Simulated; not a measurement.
# CO2 (Pa-3): G0W0 under other settings

Aim: change settings of a G0W0 run on CO2 (Pa-3) and see what moves.

Method: G0W0 on PBE, plane waves, PAW; PAW set soft_1.

**1. The starting structure**

It takes space group Pa-3 (No. 205, cubic). The conventional cell has a = 5.497 Å, b = 5.497 Å, c = 5.497 Å, α = 90.00°, β = 90.00°, γ = 90.00°. Nearest to C lie 2 O at 1.17 Å. Nearest to O lie 1 C at 1.17 Å. Farther neighbours and most contacts between anions are not listed.

As a file:

```cif
data_structure
_symmetry_space_group_name_H-M 'P 1'
_symmetry_Int_Tables_number 1
_cell_length_a 5.4971
_cell_length_b 5.4971
_cell_length_c 5.4971
_cell_angle_alpha 90.000
_cell_angle_beta 90.000
_cell_angle_gamma 90.000
_cell_volume 166.11
loop_
_atom_site_label
_atom_site_type_symbol
_atom_site_fract_x
_atom_site_fract_y
_atom_site_fract_z
_atom_site_occupancy
C1 C 0.00000 0.00000 0.00000 1
C2 C 0.50000 0.00000 0.50000 1
C3 C 0.50000 0.50000 0.00000 1
C4 C 0.00000 0.50000 0.50000 1
O5 O 0.12254 0.12254 0.12254 1
O6 O 0.37746 0.87746 0.62254 1
O7 O 0.62254 0.37746 0.87746 1
O8 O 0.87746 0.62254 0.37746 1
O9 O 0.87746 0.87746 0.87746 1
O10 O 0.62254 0.12254 0.37746 1
O11 O 0.37746 0.62254 0.12254 1
O12 O 0.12254 0.37746 0.62254 1
```

The cell and positions are those that the Materials Project relaxed with its own functionals (PBE, PBE+U or r2SCAN), kept fixed.

**2. The base run: 2×2×2 mesh, 133 empty bands, screening to 50 eV, PAW set soft_1 files**

Now the one-shot GW correction: screening in the RPA, then the self-energy of the levels asked for. This step takes PAW set soft_1 files.

input.yaml reads:

```yaml
crystal:
  lattice:
    - [5.49707328, 0.0, 0.0]
    - [0.0, 5.49707328, 0.0]
    - [0.0, 0.0, 5.49707328]
  atoms:
    - { symbol: C, position: [0.0, 0.0, 0.0] }
    - { symbol: C, position: [0.5, 0.0, 0.5] }
    - { symbol: C, position: [0.5, 0.5, 0.0] }
    - { symbol: C, position: [0.0, 0.5, 0.5] }
    - { symbol: O, position: [0.12253698, 0.12253698, 0.12253698] }
    - { symbol: O, position: [0.37746302, 0.87746302, 0.62253698] }
    - { symbol: O, position: [0.62253698, 0.37746302, 0.87746302] }
    - { symbol: O, position: [0.87746302, 0.62253698, 0.37746302] }
    - { symbol: O, position: [0.87746302, 0.87746302, 0.87746302] }
    - { symbol: O, position: [0.62253698, 0.12253698, 0.37746302] }
    - { symbol: O, position: [0.37746302, 0.62253698, 0.12253698] }
    - { symbol: O, position: [0.12253698, 0.37746302, 0.62253698] }
kpoints:
  mp_grid: { grid: [2, 2, 2] }
hamiltonian:
  xc: pbe
  pseudopotentials: { kind: paw, paw: { folder: soft_1 } }
scf:
  occupations: { method: fixed }
gw:
  n_empty_bands: 133
  ecut_chi: 50
  qp_bands: [v4, c4]
  qp_kpoints: band_edges
  screening: { model: contour_deformation }
```

Launch:

```sh
$ dft run input.yaml --threads 4 --pin off --max-ram 138240MiB --backend cuda --events-out ev --progress --plain --runs-dir out --devices 1 --max-vram 26GiB
```

Numbers of over 12 decimals in the logs are rounded to 6 here.

What it wrote:

```text
GPUs: using 1 of 1 available (devices: 1).
Engine: dft, x86_64-unknown-linux-gnu
Pseudopotentials: kind: paw
Pseudopotential: C, paw, valence charge 4, recommended cutoff 420 eV (normal), soft_1/C.paw
Pseudopotential: O, paw, valence charge 6, recommended cutoff 420 eV (normal), soft_1/O.paw
Functional definition: PBE
  parameter kappa = 0.804
  parameter beta = 0.066725
  exchange = pbe_x(kappa = kappa, mu = beta*pi^2/3)
  correlation = pbe_c(beta = beta)
device memory: the entry about to start is reckoned to put 3.1 GiB on a device that reports 60.3 GiB free (of which the cap on the GPU budget leaves the run 26.0 GiB)
GPU FFT provider: cuFFT
GPU libraries: cuBLAS 13.8.2, cuFFT 12.4.0, cuSOLVER 12.3.4
Crystal: 12 atoms, lattice volume = 166.110 Å³
Basis set: ecut = 420 eV, 3239 PW (Γ)
Bands: 44, of which v1, the nominal top of the filled ones, is band 32 counted from 1 (31 counted from 0)
Symmetry: 24 space group operations
Space group: Pa-3 (ITA 205), of the structure as read, at distance tolerance 5.5e-5 Å
k-points: 4 of 8
Non-local potential: C, projectors of the file, l = 0: 2, l = 1: 2, l = 2: 1
Non-local potential: O, projectors of the file, l = 0: 2, l = 1: 2, l = 2: 1
PAW form: soft (Blöchl's): semilocal exchange-correlation on the pseudo side does not see the compensation charge
PAW one-centre angular grid: C, 110 points (default); XC on 64 Gauss nodes
PAW one-centre angular grid: O, 110 points (default); XC on 64 Gauss nodes
Initial density: superposition of atomic densities (chi_scale 0.1, normalization cell, long waves kept (reshape's long-wave potential 0.02 eV rms))
Initial wavefunctions: pseudopotential atomic-orbital guess
GPU buffer pool allocated for 64000 grid points (all kernels)
GPU transforms: local potential and band sums: pruned to the plane-wave sphere, on 40×40×40
Functional: x = pbe(κ = 0.804, μ = 0.219515), c = pbe(β = 0.066725)
SCF iter   1: F=—  HF=-5543.038948 eV  |F-HF|=—  |Δ(HF+E_count)|=         —  Δρ=1.00e-1  dr2=1.20e1  ethr=3.10e-3  ⟨swp⟩=4.2  Hψ=617  notcnv=0  defer=21
preconditioner: auto → Resta (q_TF=auto, 2.327 Å⁻¹)  ε∞=2.9  [insulator: Δε(μ)=7.892 eV  Ē_g=16.635 eV  n_scr=32 (ndim 8)  ℏωp=23.0 eV  f_vac=0.064  ε∞_Penn≈2.9]
SCF iter   2: F=—  HF=-5539.931956 eV  |F-HF|=—  |Δ(HF+E_count)|=    3.11e0  Δρ=4.22e-2  dr2=1.60e0  ethr=3.10e-3  ⟨swp⟩=3.0  Hψ=378  notcnv=0  defer=27
SCF iter   3: F=—  HF=-5539.569099 eV  |F-HF|=—  |Δ(HF+E_count)|=   3.63e-1  Δρ=1.69e-2  dr2=3.48e-1  ethr=2.50e-3  ⟨swp⟩=2.2  Hψ=273  notcnv=0  defer=26
SCF iter   4: F=—  HF=-5539.514932 eV  |F-HF|=—  |Δ(HF+E_count)|=   5.42e-2  Δρ=4.24e-3  dr2=1.35e-2  ethr=5.43e-4  ⟨swp⟩=2.2  Hψ=302  notcnv=0  defer=34
[...]
NSCF: frozen V_eff on 4 k-points
G₀W₀ screening: q 1/4
[... further progress lines ...]
SCF converged after 8 iterations
Free energy (F): -5539.521743 eV
Harris-Foulkes:  -5539.521743 eV  (|F-HF|=4.72e-9)
Internal energy: -5539.521743 eV  (E = F + TS)
E sigma→0 (E₀):  -5539.521743 eV
Fermi energy:    -1.652434 eV
--- Per-component energies (eV) ---
  E_band       = -568.666331
  E_kinetic    = 1681.072949
  E_local      = -4595.341505  (includes V_loc(G=0)·N_el)
  E_nonlocal   = 519.619979
  E_hartree    = 1573.012233
  E_xc         = -744.552333
  E_vxc        = -939.597522  (∫ρ·V_xc dr)
  E_paw        = -1703.663353  (= ΣΔE_a)
  E_vpaw       = -380.462503  (= ΣTr[D̂ρ^β])
  E_aug_tail   = 0.006180  (compensation charges beyond the density's cutoff)
  E_ewald      = -2269.675893
  E_smearing   = -0.000000  (= −TS)
  E_closure    = -0.000000  (closes the sum)
  Σ components = -5539.521743   (vs F -5539.521743, Δ=0.00e0)
--- Band table (eV) ---
  k-point 0: bands = [... 28 lower, -1.8780, -1.8780, -1.6524, -1.6524, 5.2187, 6.3073, 6.3073, 6.3073, ... 8 higher]
  k-point 1: bands = [... 28 lower, -1.9944, -1.9944, -1.7345, -1.7345, 6.2460, 6.2460, 6.5003, 6.5003, ... 8 higher]
  k-point 2: bands = [... 28 lower, -1.9627, -1.9627, -1.9627, -1.9627, 6.2455, 6.2455, 6.2455, 6.2455, ... 8 higher]
  k-point 3: bands = [... 28 lower, -2.0138, -2.0138, -2.0138, -2.0138, 6.2345, 6.2345, 6.2345, 6.2345, ... 8 higher]
--- G₀W₀: contour deformation, 5 samples at zero and on the imaginary axis and 0 off it, 8 q-points, 133 empty bands' worth ---
  eigenvalues of the whole cell's RPA ε∞ on this k-mesh (on a slab, of 1 + 4πα/V) = 1.9536, 1.9536, 1.9536; static W/v taken at q = 0 is 0.511871
  bands read: the sum over 165 bands ends inside a degenerate multiplet in 4 slots, whose members it reads at an even weight; the widest, k=2: bands 165 to 168 (counted from 1) at 1/4 each
  gw.qp_kpoints: band_edges: 4 of 4 stored k-points solved, in 1 pass; an edge of the gap read off the rows below is read off those points alone
    ik  band        ε_KS         Σx   Σc(E_QP)       V_xc       Z   E_QP_lin       E_QP  E_QP is
     0    29     -1.8780   -25.8760     3.5529   -20.4142  0.8290    -3.8147    -3.7868  root
     0    30     -1.8780   -25.8760     3.5529   -20.4142  0.8290    -3.8147    -3.7868  root
     0    31     -1.6524   -26.2247     3.5400   -20.8407  0.8293    -3.5216    -3.4963  root
     0    32     -1.6524   -26.2247     3.5400   -20.8407  0.8293    -3.5216    -3.4963  root
     0    33      5.2187    -6.4686    -3.1453   -11.2590  0.8835     6.8781     6.8638  root
     0    34      6.3073   -11.0059    -2.8557   -17.3055  0.8531     9.8285     9.7512  root
     0    35      6.3073   -11.0059    -2.8557   -17.3055  0.8531     9.8285     9.7512  root
     0    36      6.3073   -11.0059    -2.8557   -17.3055  0.8531     9.8285     9.7512  root
[...]
3    33      6.2345   -10.8974    -2.8399   -17.1563  0.8537     9.7287     9.6535  root
     3    34      6.2345   -10.8974    -2.8399   -17.1563  0.8537     9.7287     9.6535  root
     3    35      6.2345   -10.8974    -2.8399   -17.1563  0.8537     9.7287     9.6535  root
     3    36      6.2345   -10.8974    -2.8399   -17.1563  0.8537     9.7287     9.6535  root
```

Wall time 6.1 s (1 × NVIDIA H100 80GB HBM3 (shared by 3 runs) with 4 threads of AMD EPYC 7R13 (Zen 3), shared host); peak memory 1 GiB; 6.2 s of CPU time.

The column dr2 measures how far the density is from self-consistency, as an energy; F and HF (Harris–Foulkes) agree once it is small.

Numbers from this step:

* bands summed: 165
* RPA ε∞ on this mesh (eigenvalues): 1.954, 1.954, 1.954
* plane waves in the screening matrix: 147
* q-points in the mesh: 8
* G0W0 gap on the mesh: 10.36 eV
* k of the valence top: 0, 0, 0
* k of the conduction bottom: 0, 0, 0
* starting gap on the mesh: 6.871 eV
* Z at the valence top: 0.8293
* Z at the conduction bottom: 0.8835
* least direct G0W0 gap on the computed points: 10.36 eV

The gap on the mesh goes from 6.87 eV to 10.36 eV, a correction of +3.49 eV. Between the two edge states, bare exchange in place of the xc potential would open the gap by 10.17 eV, and correlation takes back 6.69 eV.

**3. Variant: no symmetry**

Edit input.yaml of step 2 so:

```diff
@@ -18,2 +18,3 @@
     - { symbol: O, position: [0.12253698, 0.37746302, 0.62253698] }
+  symmetry: { detect: false }
 kpoints:
@@ -26,4 +27,4 @@
 gw:
-  n_empty_bands: 133
-  ecut_chi: 50
+  n_empty_bands: 175
+  ecut_chi: 60
   qp_bands: [v4, c4]
```

What it wrote:

```text
GPUs: using 1 of 1 available (devices: 1).
[...]
GPU FFT provider: cuFFT
GPU libraries: cuBLAS 13.8.2, cuFFT 12.4.0, cuSOLVER 12.3.4
Crystal: 12 atoms, lattice volume = 166.110 Å³
Basis set: ecut = 420 eV, 3239 PW (Γ)
Bands: 44, of which v1, the nominal top of the filled ones, is band 32 counted from 1 (31 counted from 0)
Symmetry: 1 space group operations
k-points: 8
[...]
GPU buffer pool allocated for 64000 grid points (all kernels)
[...]
SCF iter   1: F=—  HF=-5543.039180 eV  |F-HF|=—  |Δ(HF+E_count)|=         —  Δρ=1.00e-1  dr2=1.20e1  ethr=3.10e-3  ⟨swp⟩=4.2  Hψ=1238  notcnv=0  defer=37
[...]
SCF iter   9: F=-5539.521743 eV  HF=-5539.521743 eV  |F-HF|=2.78e-7  |Δ(HF+E_count)|=   1.05e-7  Δρ=9.08e-6  dr2=9.36e-8  ethr=1.56e-10  ⟨swp⟩=9.4  Hψ=1678  notcnv=0
SCF 1 converged in 9 iterations: F = -5539.521743 eV  dr2 = 9.36e-8
[...]
NSCF: frozen V_eff on 8 k-points
[...]
G₀W₀ screening: q 1/8
[... further progress lines ...]
SCF converged after 9 iterations
Free energy (F): -5539.521743 eV
[...]
Internal energy: -5539.521743 eV  (E = F + TS)
E sigma→0 (E₀):  -5539.521743 eV
Fermi energy:    -1.652528 eV
[...]
--- Band table (eV; the first three rows and the last of 8) ---
  k-point 0: bands = [... 28 lower, -1.8781, -1.8781, -1.6525, -1.6525, 5.2185, 6.3072, 6.3072, 6.3072, ... 8 higher]
  k-point 1: bands = [... 28 lower, -1.9945, -1.9945, -1.7346, -1.7346, 6.2459, 6.2459, 6.5002, 6.5002, ... 8 higher]
  k-point 2: bands = [... 28 lower, -1.9945, -1.9945, -1.7346, -1.7346, 6.2459, 6.2460, 6.5002, 6.5002, ... 8 higher]
  k-point 7: bands = [... 28 lower, -2.0139, -2.0139, -2.0139, -2.0139, 6.2344, 6.2344, 6.2344, 6.2344, ... 8 higher]
[...]
0    29     -1.8781   -25.8760     3.5578   -20.4142  0.8254    -3.8096    -3.7821  root
     0    30     -1.8781   -25.8760     3.5578   -20.4142  0.8254    -3.8096    -3.7821  root
     0    31     -1.6525   -26.2247     3.5444   -20.8408  0.8255    -3.5169    -3.4920  root
     0    32     -1.6525   -26.2247     3.5444   -20.8408  0.8255    -3.5169    -3.4920  root
     0    33      5.2185    -6.4685    -3.1861   -11.2590  0.8827     6.8364     6.8230  root
     0    34      6.3072   -11.0059    -2.9235   -17.3055  0.8499     9.7563     9.6833  root
     0    35      6.3072   -11.0059    -2.9235   -17.3055  0.8499     9.7563     9.6833  root
     0    36      6.3072   -11.0059    -2.9235   -17.3055  0.8499     9.7563     9.6833  root
[...]
7    33      6.2344   -10.8974    -2.9083   -17.1563  0.8505     9.6559     9.5850  root
     7    34      6.2344   -10.8974    -2.9083   -17.1563  0.8505     9.6559     9.5850  root
     7    35      6.2344   -10.8974    -2.9083   -17.1563  0.8505     9.6559     9.5850  root
     7    36      6.2344   -10.8974    -2.9083   -17.1563  0.8505     9.6559     9.5850  root
```

Run time: 10 s. Hardware: 1 × NVIDIA H100 80GB HBM3 (shared by 3 runs) with 4 threads; peak memory 1.1 GiB; 8.7 s of CPU time.

The G0W0 gap on the mesh is 10.315 eV.

Against the base:

```tsv
setting	base	variant
empty bands	133	175
screening cutoff (eV)	50	60
symmetry detection	-	false
```

```tsv
quantity	variant	base
starting gap on the mesh	6.871	6.871
G0W0 gap on the mesh	10.315	10.360
least direct G0W0 gap on the computed points	10.315	10.360
Z at the valence top	0.826	0.829
Z at the conduction bottom	0.883	0.884
```

**4. Results**

```
base        : 10.36 eV, 6.1 s
no symmetry : 10.31 eV, 10 s
```

No symmetry: the gap moves by −0.05 eV. The variant differs from the base in empty bands, screening cutoff and symmetry detection together, so the change can't be laid to one of them. Symmetry itself changes the cost, not the physics. All runs here use a coarse mesh and modest cutoffs; they test settings and are not final values. The 2×2×2 mesh is coarse for this cell (its supercell is 11 Å along the shortest edge). The RPA ε∞ on it, from the PBE start, is 1.95; such meshes misread the long-range screening, most where the gap is narrow.

[Paths, hosts, dates, memory and timing lines, banners, echoed tables and standing remarks are left out of the program output.]

[Logs are printed without paths, hosts, clocks, repeated set-up lines and the standing remarks that a program may print on its own settings, such as how far it seeks lower states.]

[Runs of the session that timed out or met a known fault of the program may be left out.]

[Cells called generated may have been cut or substituted from an entry of the Crystallography Open Database or the Materials Project.]

[Hosts, paths, dates, database ids (printed as entryN), source tags and the programs' standing remarks are cut or masked in the printed files.]
